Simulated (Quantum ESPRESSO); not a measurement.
# Band extrema and thermoelectric coefficients of CaSe, part 2 of 4

Aim: where do the bands of CaSe have their extrema, how heavy are electrons and holes, and what Seebeck coefficient follows?

Quantum ESPRESSO 7.5; DFT PBE, scalar-relativistic, plane waves, PseudoDojo norm-conserving pseudopotentials, table sr-pbe-0.4.1-standard.

So far, gap on the ground-state mesh (eV): step 2 (a first look on a coarse mesh) 2.03.

The database entry behind the starting cell differs from later determinations by our own check (0.1 to 0.3 % short, probably kX units), so it need not match the best structure at ambient conditions.

### 3. Ground state

The self-consistent density of the unstrained cell, on which its band runs build.

scf.in

```
&control
   calculation = 'scf'
   prefix = 'x'
   outdir = './tmp'
   pseudo_dir = './pseudo'
   tprnfor = .true.
   tstress = .true.
/
&system
   ibrav = 0
   nat = 2
   ntyp = 2
   ecutwfc = 86.0
   occupations = 'fixed'
   nbnd = 15
/
&electrons
   conv_thr = 1.0d-12
   mixing_beta = 0.7
   electron_maxstep = 100
/
ATOMIC_SPECIES
 Ca     40.0780  Ca.upf
 Se     78.9710  Se.upf
CELL_PARAMETERS angstrom
     0.000000000    2.956000000    2.956000000
     2.956000000    0.000000000    2.956000000
     2.956000000    2.956000000    0.000000000
ATOMIC_POSITIONS crystal
 Ca     0.000000000   0.000000000   0.000000000
 Se     0.500000000   0.500000000   0.500000000
K_POINTS automatic
 8 8 8 0 0 0
```

Launch:

```console
$ OMP_NUM_THREADS=1 mpirun -n 8 pw.x -nk 8 -in scf.in > scf.out
```

The log of the run:

```text
[banner, memory and clock lines left out]
Program PWSCF v.7.5

     Message from routine setup:
     using ibrav=0 with symmetry is DISCOURAGED, use correct ibrav instead

     G-vector sticks info

     bravais-lattice index     =            0
     lattice parameter (alat)  =       7.8998  a.u.
     unit-cell volume          =     348.6100 (a.u.)^3
     number of atoms/cell      =            2
     number of atomic types    =            2
     number of electrons       =        26.00
     number of Kohn-Sham states=           15
     kinetic-energy cutoff     =      86.0000  Ry
     charge density cutoff     =     344.0000  Ry
     scf convergence threshold =      1.0E-12
     mixing beta               =       0.7000
     number of iterations used =            8  plain     mixing
     Exchange-correlation= PBE
                           (   1   4   3   4   0   0   0)

     celldm(1)=   7.899840  celldm(2)=   0.000000  celldm(3)=   0.000000
     celldm(4)=   0.000000  celldm(5)=   0.000000  celldm(6)=   0.000000

     crystal axes: (cart. coord. in units of alat)
               a(1) = (   0.000000   0.707107   0.707107 )
               a(2) = (   0.707107   0.000000   0.707107 )
               a(3) = (   0.707107   0.707107   0.000000 )

     reciprocal axes: (cart. coord. in units 2 pi/alat)
               b(1) = ( -0.707107  0.707107  0.707107 )
               b(2) = (  0.707107 -0.707107  0.707107 )
               b(3) = (  0.707107  0.707107 -0.707107 )

     PseudoPot. # 1 for Ca read from file:
     ./pseudo/Ca.upf
     Pseudo is Norm-conserving + core correction, Zval = 10.0
     Using radial grid of 1766 points,  6 beta functions with:
                l(1) =   0
                l(2) =   0
                l(3) =   1
                l(4) =   1
                l(5) =   2
                l(6) =   2

     PseudoPot. # 2 for Se read from file:
     ./pseudo/Se.upf
     Pseudo is Norm-conserving + core correction, Zval = 16.0
     Using radial grid of 1214 points,  6 beta functions with:
                l(1) =   0
                l(2) =   0
                l(3) =   1
                l(4) =   1
                l(5) =   2
                l(6) =   2

     atomic species   valence    mass     pseudopotential
     Ca               10.00    40.07800     Ca( 1.00)
     Se               16.00    78.97100     Se( 1.00)

     48 Sym. Ops., with inversion, found

   Cartesian axes

     site n.     atom                  positions (alat units)
         1        Ca     tau(   1) = (   0.0000000   0.0000000   0.0000000  )
         2        Se     tau(   2) = (   0.7071068   0.7071068   0.7071068  )

     number of k points=    29
                       cart. coord. in units 2pi/alat
        k(    1) = (   0.0000000   0.0000000   0.0000000), wk =   0.0039062
        k(    2) = (   0.0883883   0.0883883  -0.0883883), wk =   0.0312500
        k(    3) = (   0.1767767   0.1767767  -0.1767767), wk =   0.0312500
        k(    4) = (   0.2651650   0.2651650  -0.2651650), wk =   0.0312500
        k(    5) = (  -0.3535534  -0.3535534   0.3535534), wk =   0.0156250
        k(    6) = (   0.1767767   0.0000000   0.0000000), wk =   0.0234375
        k(    7) = (   0.2651650   0.0883883  -0.0883883), wk =   0.0937500
        k(    8) = (   0.3535534   0.1767767  -0.1767767), wk =   0.0937500
        k(    9) = (  -0.2651650  -0.4419417   0.4419417), wk =   0.0937500
        k(   10) = (  -0.1767767  -0.3535534   0.3535534), wk =   0.0937500
        k(   11) = (  -0.0883883  -0.2651650   0.2651650), wk =   0.0937500
        k(   12) = (   0.0000000  -0.1767767   0.1767767), wk =   0.0468750
        k(   13) = (   0.3535534   0.0000000   0.0000000), wk =   0.0234375
        k(   14) = (   0.4419417   0.0883883  -0.0883883), wk =   0.0937500
        k(   15) = (  -0.1767767  -0.5303301   0.5303301), wk =   0.0937500
        k(   16) = (  -0.0883883  -0.4419417   0.4419417), wk =   0.0937500
[...]
k(   22) = (   0.3535534   0.1767767   0.0000000), wk =   0.0937500
        k(   23) = (  -0.2651650  -0.4419417   0.6187184), wk =   0.1875000
        k(   24) = (  -0.1767767  -0.3535534   0.5303301), wk =   0.0937500
        k(   25) = (  -0.1767767  -0.5303301   0.7071068), wk =   0.0937500
        k(   26) = (  -0.0883883  -0.4419417   0.6187184), wk =   0.1875000
        k(   27) = (   0.0000000  -0.3535534   0.5303301), wk =   0.0937500
        k(   28) = (  -0.7071068   0.1767767  -0.0000000), wk =   0.0468750
        k(   29) = (  -0.7071068   0.3535534   0.0000000), wk =   0.0234375

     Dense  grid:    37461 G-vectors     FFT dimensions: (  48,  48,  48)

     Initial potential from superposition of free atoms

     starting charge      25.9950, renormalised to      26.0000
     Starting wfcs are   14 randomized atomic wfcs +    1 random wfcs

     per-process dynamical memory:    31.2 Mb

     Self-consistent Calculation

     iteration #  1     ecut=    86.00 Ry     beta= 0.70
     Davidson diagonalization with overlap
     ethr =  1.00E-02,  avg # of iterations =  7.1

     Threshold (ethr) on eigenvalues was too large:
     Diagonalizing with lowered threshold

     Davidson diagonalization with overlap
     ethr =  2.32E-04,  avg # of iterations =  6.7

     total energy              =    -320.18459051 Ry
     estimated scf accuracy    <       0.04306825 Ry

     iteration #  2     ecut=    86.00 Ry     beta= 0.70
     Davidson diagonalization with overlap
     ethr =  1.66E-04,  avg # of iterations =  4.4

     total energy              =    -320.19258648 Ry
     estimated scf accuracy    <       0.00875231 Ry

     iteration #  3     ecut=    86.00 Ry     beta= 0.70
     Davidson diagonalization with overlap
     ethr =  3.37E-05,  avg # of iterations =  4.8

     total energy              =    -320.19519251 Ry
     estimated scf accuracy    <       0.00048385 Ry

     iteration #  4     ecut=    86.00 Ry     beta= 0.70
     Davidson diagonalization with overlap
     ethr =  1.86E-06,  avg # of iterations =  7.7

     total energy              =    -320.19527896 Ry
     estimated scf accuracy    <       0.00002237 Ry

     iteration #  5     ecut=    86.00 Ry     beta= 0.70
     Davidson diagonalization with overlap
     ethr =  8.60E-08,  avg # of iterations =  4.9

     total energy              =    -320.19528839 Ry
     estimated scf accuracy    <       0.00000130 Ry

     iteration #  6     ecut=    86.00 Ry     beta= 0.70
     Davidson diagonalization with overlap
     ethr =  5.00E-09,  avg # of iterations =  4.1

     total energy              =    -320.19528890 Ry
     estimated scf accuracy    <       0.00000018 Ry

     iteration #  7     ecut=    86.00 Ry     beta= 0.70
     Davidson diagonalization with overlap
     ethr =  6.84E-10,  avg # of iterations =  4.9

     total energy              =    -320.19528896 Ry
     estimated scf accuracy    <       0.00000001 Ry

     iteration #  8     ecut=    86.00 Ry     beta= 0.70
     Davidson diagonalization with overlap
     ethr =  5.05E-11,  avg # of iterations =  4.6

     total energy              =    -320.19528896 Ry
     estimated scf accuracy    <          2.7E-09 Ry

     iteration #  9     ecut=    86.00 Ry     beta= 0.70
     Davidson diagonalization with overlap
     ethr =  1.04E-11,  avg # of iterations =  2.1

     total energy              =    -320.19528896 Ry
     estimated scf accuracy    <          1.3E-10 Ry

     iteration # 10     ecut=    86.00 Ry     beta= 0.70
     Davidson diagonalization with overlap
     ethr =  5.11E-13,  avg # of iterations =  4.6

     total energy              =    -320.19528896 Ry
     estimated scf accuracy    <          2.1E-12 Ry

     iteration # 11     ecut=    86.00 Ry     beta= 0.70
     Davidson diagonalization with overlap
     ethr =  1.00E-13,  avg # of iterations =  2.0

     total energy              =    -320.19528896 Ry
     estimated scf accuracy    <          1.5E-12 Ry

     iteration # 12     ecut=    86.00 Ry     beta= 0.70
     Davidson diagonalization with overlap
     ethr =  1.00E-13,  avg # of iterations =  1.1

     End of self-consistent calculation

          k = 0.0000 0.0000 0.0000 (  4645 PWs)   bands (ev):

   -38.5217 -38.5217 -38.5137 -38.5137 -38.5137 -32.3623 -13.3472 -13.3472
   -13.3472  -4.3902   7.4141   7.4141   7.4141  10.7677  11.1237

          k = 0.0884 0.0884-0.0884 (  4717 PWs)   bands (ev):

   -38.5217 -38.5217 -38.5137 -38.5137 -38.5137 -32.3613 -13.3643 -13.3483
   -13.3483  -4.2976   6.6484   7.1748   7.1748  11.0309  11.3352

          k = 0.1768 0.1768-0.1768 (  4723 PWs)   bands (ev):

   -38.5217 -38.5217 -38.5137 -38.5137 -38.5137 -32.3589 -13.4051 -13.3509
   -13.3509  -4.0627   5.4127   6.7151   6.7151  11.1452  11.8513

          k = 0.2652 0.2652-0.2652 (  4699 PWs)   bands (ev):

   -38.5217 -38.5217 -38.5137 -38.5136 -38.5136 -32.3565 -13.4450 -13.3536
   -13.3536  -3.8080   4.4788   6.3516   6.3516  11.5203  12.5259

          k =-0.3536-0.3536 0.3536 (  4664 PWs)   bands (ev):

   -38.5217 -38.5217 -38.5137 -38.5136 -38.5136 -32.3556 -13.4614 -13.3547
   -13.3547  -3.6953   4.1329   6.2191   6.2191  11.9382  12.8944

          k = 0.1768 0.0000 0.0000 (  4697 PWs)   bands (ev):

   -38.5217 -38.5217 -38.5137 -38.5137 -38.5137 -32.3610 -13.3628 -13.3520
   -13.3520  -4.2725   6.4250   7.1827   7.1827  11.3172  11.6704

          k = 0.2652 0.0884-0.0884 (  4706 PWs)   bands (ev):

   -38.5217 -38.5216 -38.5137 -38.5137 -38.5137 -32.3590 -13.3922 -13.3565
   -13.3540  -4.1000   5.5970   6.7581   6.8633  10.7546  11.7712

          k = 0.3536 0.1768-0.1768 (  4687 PWs)   bands (ev):

   -38.5217 -38.5217 -38.5137 -38.5136 -38.5136 -32.3566 -13.4297 -13.3591
   -13.3580  -3.8678   4.7840   6.2789   6.4862  11.0891  12.4581

          k =-0.2652-0.4419 0.4419 (  4687 PWs)   bands (ev):

   -38.5217 -38.5217 -38.5137 -38.5136 -38.5136 -32.3552 -13.4521 -13.3632
   -13.3584  -3.7131   4.3259   6.0476   6.2540  11.7142  12.8513

          k =-0.1768-0.3536 0.3536 (  4683 PWs)   bands (ev):

   -38.5217 -38.5217 -38.5137 -38.5136 -38.5136 -32.3555 -13.4472 -13.3661
   -13.3547  -3.7429   4.4145   6.1070   6.2484  11.8241  12.5656

          k =-0.0884-0.2652 0.2652 (  4705 PWs)   bands (ev):

   -38.5217 -38.5217 -38.5137 -38.5137 -38.5136 -32.3575 -13.4185 -13.3643
   -13.3502  -3.9356   5.0209   6.4324   6.4718  11.4512  12.5303

          k = 0.0000-0.1768 0.1768 (  4713 PWs)   bands (ev):

   -38.5217 -38.5217 -38.5137 -38.5137 -38.5137 -32.3599 -13.3839 -13.3571
   -13.3475  -4.1632   5.9082   6.8468   6.9081  11.3271  11.6044

          k = 0.3536 0.0000 0.0000 (  4664 PWs)   bands (ev):

   -38.5218 -38.5216 -38.5137 -38.5136 -38.5136 -32.3577 -13.3954 -13.3636
   -13.3636  -4.0287   5.3023   6.8024   6.8024  10.1401  11.9000

          k = 0.4419 0.0884-0.0884 (  4701 PWs)   bands (ev):

   -38.5218 -38.5216 -38.5137 -38.5136 -38.5136 -32.3558 -13.4166 -13.3702
   -13.3682  -3.8873   4.9560   6.3725   6.5761  10.2158  12.5155

          k =-0.1768-0.5303 0.5303 (  4694 PWs)   bands (ev):

   -38.5218 -38.5216 -38.5137 -38.5136 -38.5136 -32.3543 -13.4320 -13.3812
   -13.3675  -3.7550   4.7670   5.8137   6.3424  10.8190  13.0642

          k =-0.0884-0.4419 0.4419 (  4687 PWs)   bands (ev):

   -38.5218 -38.5217 -38.5137 -38.5136 -38.5136 -32.3542 -13.4326 -13.3905
   -13.3619  -3.7129   4.7159   5.6169   6.2273  11.7451  12.5399

          k = 0.0000-0.3536 0.3536 (  4700 PWs)   bands (ev):

[...]
k = 0.5303-0.0000 0.0000 (  4688 PWs)   bands (ev):

[...]
k =-0.0884-0.6187 0.6187 (  4703 PWs)   bands (ev):

[...]
k = 0.0000-0.5303 0.5303 (  4690 PWs)   bands (ev):

[...]
k =-0.7071 0.0000 0.0000 (  4720 PWs)   bands (ev):

[...]
k = 0.3536 0.1768 0.0000 (  4701 PWs)   bands (ev):

   -38.5217 -38.5216 -38.5137 -38.5136 -38.5136 -32.3571 -13.4109 -13.3696
   -13.3558  -3.9431   5.1006   6.4577   6.5119  10.8345  12.0976

          k =-0.2652-0.4419 0.6187 (  4694 PWs)   bands (ev):

   -38.5217 -38.5216 -38.5137 -38.5136 -38.5136 -32.3551 -13.4311 -13.3781
   -13.3606  -3.7791   4.7268   5.9807   6.2689  11.3040  12.6236

          k =-0.1768-0.3536 0.5303 (  4706 PWs)   bands (ev):

   -38.5218 -38.5217 -38.5136 -38.5136 -38.5136 -32.3543 -13.4399 -13.3798
   -13.3638  -3.7088   4.5859   5.7871   6.1789  11.8934  12.1776

          k =-0.1768-0.5303 0.7071 (  4709 PWs)   bands (ev):

   -38.5218 -38.5216 -38.5137 -38.5136 -38.5135 -32.3543 -13.4229 -13.3822
   -13.3728  -3.8003   4.9021   6.1563   6.2444  10.3987  12.4884

          k =-0.0884-0.4419 0.6187 (  4689 PWs)   bands (ev):

   -38.5218 -38.5216 -38.5137 -38.5136 -38.5135 -32.3534 -13.4205 -13.3958
   -13.3753  -3.7319   5.0380   5.5905   6.0980  11.0810  12.5527

          k = 0.0000-0.3536 0.5303 (  4700 PWs)   bands (ev):

   -38.5218 -38.5216 -38.5136 -38.5136 -38.5135 -32.3538 -13.4211 -13.3987
   -13.3686  -3.7226   4.9444   5.5522   6.1046  11.9286  11.9807

          k =-0.7071 0.1768-0.0000 (  4690 PWs)   bands (ev):

   -38.5219 -38.5216 -38.5137 -38.5136 -38.5135 -32.3531 -13.4223 -13.3874
   -13.3834  -3.7676   5.0263   6.0576   6.0813  10.2414  12.5480

          k =-0.7071 0.3536 0.0000 (  4712 PWs)   bands (ev):

   -38.5218 -38.5216 -38.5136 -38.5136 -38.5135 -32.3531 -13.4048 -13.4048
   -13.3866  -3.7226   5.4322   5.4322   5.7415  11.8181  11.8181

     highest occupied, lowest unoccupied level (ev):     7.4141    9.4439

!    total energy              =    -320.19528896 Ry
     estimated scf accuracy    <          8.3E-14 Ry

     The total energy is the sum of the following terms:
     one-electron contribution =    -170.39551809 Ry
     hartree contribution      =      90.75410547 Ry
     xc contribution           =     -63.24322182 Ry
     ewald contribution        =    -177.31065453 Ry

     convergence has been achieved in  12 iterations

     Forces acting on atoms (cartesian axes, Ry/au):

     atom    1 type  1   force =    -0.00000000   -0.00000000    0.00000000
     atom    2 type  2   force =     0.00000000    0.00000000    0.00000000

     Total force =     0.000000     Total SCF correction =     0.000000

     Computing stress (Cartesian axis) and pressure

          total   stress  (Ry/bohr**3)                   (kbar)     P=       11.35
   0.00007713  -0.00000000  -0.00000000           11.35       -0.00       -0.00
  -0.00000000   0.00007713  -0.00000000           -0.00       11.35       -0.00
  -0.00000000  -0.00000000   0.00007713           -0.00       -0.00       11.35

     XML data file, charge density, pseudopotentials, collected wavefunctions
```

Wall time 14 s (8 MPI ranks of Arm Neoverse N1, shared host); peak memory 0.08 GiB; 1.9 min of CPU time.

Numbers from this step:

```
free energy     : -4356.4788 eV
energy per atom : -2178.2394 eV
pressure        : 1.135 GPa
```

At this level the gap is 2.03 eV on the k-mesh of the self-consistent run, which can miss the band edges.

(Continued in part 3 of 4.)

[Launcher and loader lines and one remark on files are left out of these logs.]

[Logs are printed without paths, hosts, clocks, repeated set-up lines and the standing remarks that a program may print on its own settings, such as how far it seeks lower states.]

[Hosts, paths, dates, database ids (printed as entryN), source tags and the programs' standing remarks are cut or masked in the printed files.]
